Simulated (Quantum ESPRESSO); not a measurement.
# BN (F-43m): phonons by level of theory, part 2 of 2

Aim: how far do the phonons of BN (F-43m) hang on the functional and the potentials?

Quantum ESPRESSO 7.5; DFT LDA, scalar-relativistic, plane waves, PseudoDojo norm-conserving pseudopotentials.

So far. Step 11 (Modes with the sum rule, PBE, PseudoDojo NC): With PBE and PseudoDojo NC the highest optical mode lies at 1029 cm⁻¹, -3.7 % from the first level, in a cell 3.6 % larger. Step 13 (The LO-TO splitting (0 0 1)): The field moves one mode, from 1029 to 1266 cm⁻¹; the others stay.

**16. Zone-centre response, PBEsol, PseudoDojo NC**

It starts from a fresh copy of the ground state of step 15.

The input, ph.in:

```
phonons
&inputph
   prefix = 'x'
   outdir = './tmp'
   fildyn = 'g.dyn'
   tr2_ph = 1.0d-18
   epsil = .true.
/
0.000000000000 0.000000000000 0.000000000000
```

Launch:

```
> OMP_NUM_THREADS=1 mpirun -n 4 ph.x -nk 4 -in ph.in > ph.out
```

Elapsed: 29 s, on 4 MPI ranks of Intel Xeon Platinum 8488C (Sapphire Rapids), shared host; 1.9 min of CPU time.

This step gave:

```
miss of the charge sum rule                                       : 6.10e-4 e
largest acoustic frequency at the zone centre before the sum rule : -1.73 cm⁻¹
highest optical zone-centre mode (no LO-TO term)                  : 1049 cm⁻¹
lowest optical zone-centre mode                                   : 1049 cm⁻¹
mean high-frequency dielectric constant                           : 4.567
largest Born charge in size (third of the trace)                  : 1.898 e
```

Born charge (rows field, columns displacement), before the sum rule (e), principal values of the symmetric part by kind of site:

```csv
atom,atoms with these values,low,middle,high,mean
B1,1,1.90,1.90,1.90,1.90
N2,1,-1.90,-1.90,-1.90,-1.90
```

In full for N2:

```
-1.90  0.00  0.00
 0.00 -1.90  0.00
 0.00  0.00 -1.90
```

The acoustic modes at Γ come out as far as 1.7 cm⁻¹ from zero, where they should vanish, a small numerical error; the Born charges miss their sum rule by 6.1e-4 e, which is good.

**17. Modes with the sum rule, PBEsol, PseudoDojo NC**

The input, dynmat.in:

```
&input
   fildyn = 'g.dyn'
   asr = 'simple'
   fileig = 'dynmat.eig'
   lperm = .true.
/
```

Launch:

```
> dynmat.x -in dynmat.in > dynmat.out
```

Run time: 0.78 s. Hardware: 1 thread.

This step gave:

| Item | Value |
| --- | --- |
| mean static dielectric constant | 6.816 |

Unit eigenvectors of the mass-weighted matrix after the sum rule; no LO-TO term. The modes at Γ (shares of kinetic energy by element, %):

```csv
mode,frequency (cm⁻¹),symmetry,B %,N %
1,0.0,acoustic,44,56
2,0.0,acoustic,44,56
3,0.0,acoustic,44,56
4,1049.1,T2,56,44
5,1049.1,T2,56,44
6,1049.1,T2,56,44
```

With PBEsol and PseudoDojo NC the highest optical mode lies at 1049 cm⁻¹, -1.8 % from the first level, in a cell 2.2 % larger.

**18. A frozen mode, PBEsol, PseudoDojo NC**

The input, frozen.in:

```
&control
   calculation = 'scf'
   prefix = 'x'
   outdir = './tmp'
   pseudo_dir = './pseudo'
   tprnfor = .true.
/
&system
   ibrav = 0
   nat = 2
   ntyp = 2
   ecutwfc = 84.0
   occupations = 'fixed'
   nbnd = 6
/
&electrons
   conv_thr = 1.0d-11
   mixing_beta = 0.7
   electron_maxstep = 100
/
ATOMIC_SPECIES
 B      10.8100  B.upf
 N      14.0070  N.upf
CELL_PARAMETERS angstrom
     0.000000000    1.803689469    1.803689469
     1.803689469    0.000000000    1.803689469
     1.803689469    1.803689469    0.000000000
ATOMIC_POSITIONS crystal
 B     -0.004158144   0.004158144   0.004158144
 N      0.753209004   0.746790996   0.746790996
K_POINTS automatic
 10 10 10 0 0 0
```

Launch:

```
> OMP_NUM_THREADS=1 mpirun -n 4 pw.x -nk 4 -in frozen.in > frozen.out
```

Run time: 8 s. Hardware: 4 MPI ranks; 31 s of CPU time.

This step gave:

- gap on the k-mesh: 4.109 eV
- frequency from the forces: 1048 cm⁻¹
- frequency from linear response: 1049 cm⁻¹

The forces give 1048.3 cm⁻¹ against 1049.1 cm⁻¹ from linear response after the sum rule.

**19. Modes along a direction of q (0 0 1)**

The input, dynmat.in:

```
&input
   fildyn = 'g.dyn'
   asr = 'simple'
   fileig = 'dynmat.eig'
   q(1) = 0.0
   q(2) = 0.0
   q(3) = 1.0
/
```

Launch:

```
> dynmat.x -in dynmat.in > dynmat.out
```

It took 0.76 s on 1 thread.

Read from the output:

| Item | Value |
| --- | --- |
| highest mode moved by the LO-TO term | 1282 cm⁻¹ |

Zone-centre frequencies as printed; negative means imaginary. Modes:

```csv
mode,frequency (cm⁻¹)
1,0
2,0
3,0
4,1049
5,1049
6,1282
```

The field moves one mode, from 1049 to 1282 cm⁻¹; the others stay.

**20. All levels side by side**

Simple sum rule. Levels:

```csv
functional,potentials,ecutwfc (Ry),k mesh,volume (Å³/atom),pressure (GPa),gap (eV),optical mode 1 (cm⁻¹),optical mode 2 (cm⁻¹),optical mode 3 (cm⁻¹),mean ε∞,CPU time (s)
LDA,PseudoDojo norm-conserving,84,10x10x10,5.742,0.03,4.457,1069,1069,1069,4.508,118.7
PBE,PseudoDojo norm-conserving,84,10x10x10,5.946,0.04,4.525,1029,1029,1029,4.552,86.1
PBEsol,PseudoDojo norm-conserving,84,10x10x10,5.868,0.01,4.349,1049,1049,1049,4.567,131
```

**21. What came out**

```yaml
space_group_after_relaxation: F-43m
volume_per_atom: 5.74 Å³
gap_on_the_k_mesh: 4.46 eV
highest_optical_zone_centre_mode_no_lo_to_term: 1069 cm⁻¹
highest_mode_moved_by_the_lo_to_term: 1301 cm⁻¹
mean_high_frequency_dielectric_constant: 4.51
largest_born_charge_in_size_third_of_the_trace: 1.88 e
mean_static_dielectric_constant: 6.68
imaginary_optical_modes_at_the_zone_centre_first_level_no_q_mesh_in_this_session: none
highest_listed_optical_mode_lda_with_pseudodojo_nc: 1069 cm⁻¹
highest_listed_optical_mode_pbe_with_pseudodojo_nc: 1029 cm⁻¹
highest_listed_optical_mode_pbesol_with_pseudodojo_nc: 1049 cm⁻¹
```

In words: Counted from their means, the levels span 3.5 % in volume and 3.7 % in the highest listed mode. Levels with a larger cell give a softer mode. At the LDA level the optical modes of BN (F-43m) at the zone centre (no LO-TO term) lie at 1069 cm⁻¹. Along the directions run, the highest mode that the macroscopic field moves lies at 1301 cm⁻¹. Lattice motion raises the mean dielectric constant from 4.508 to 6.678. The Lyddane-Sachs-Teller relation holds: (ωLO/ωTO)² is 1.48 and ε₀/ε∞ is 1.48. These are harmonic frequencies at zero temperature: anharmonic shifts and linewidths and thermal expansion are left out. The structure comes from a database and need not be the phase that is stable at ambient conditions.

Comparison with the measured values:

```
                                 quantity  measured  PBE PseudoDojo norm-conserving, Quantum ESPRESSO  PBEsol PseudoDojo norm-conserving, Quantum ESPRESSO
Raman mode, TO mode at zone centre (cm⁻¹)   1053.93                                     1029 (-2.3 %)                                        1049 (-0.5 %)
```

Measured values from arxiv:cond-mat/0702656 (2007).

How well it matches: For the Raman mode, of the levels listed nearest comes PBEsol PseudoDojo norm-conserving, Quantum ESPRESSO (-0.5 %, good agreement) and farthest PBE PseudoDojo norm-conserving, Quantum ESPRESSO (-2.3 %, good agreement). The grades are ours: good and fair within 3 and 7 % for the Raman mode. Zero-point motion and thermal expansion (measured at up to 300 K) are not in the computed Raman mode.

[Host names and launcher messages were left out of these logs when they were recorded.]

[Logs are printed without paths, hosts, clocks, repeated set-up lines and the standing remarks that a program may print on its own settings, such as how far it seeks lower states.]

[Hosts, paths, dates, database ids (printed as entryN), source tags and the programs' standing remarks are cut or masked in the printed files.]
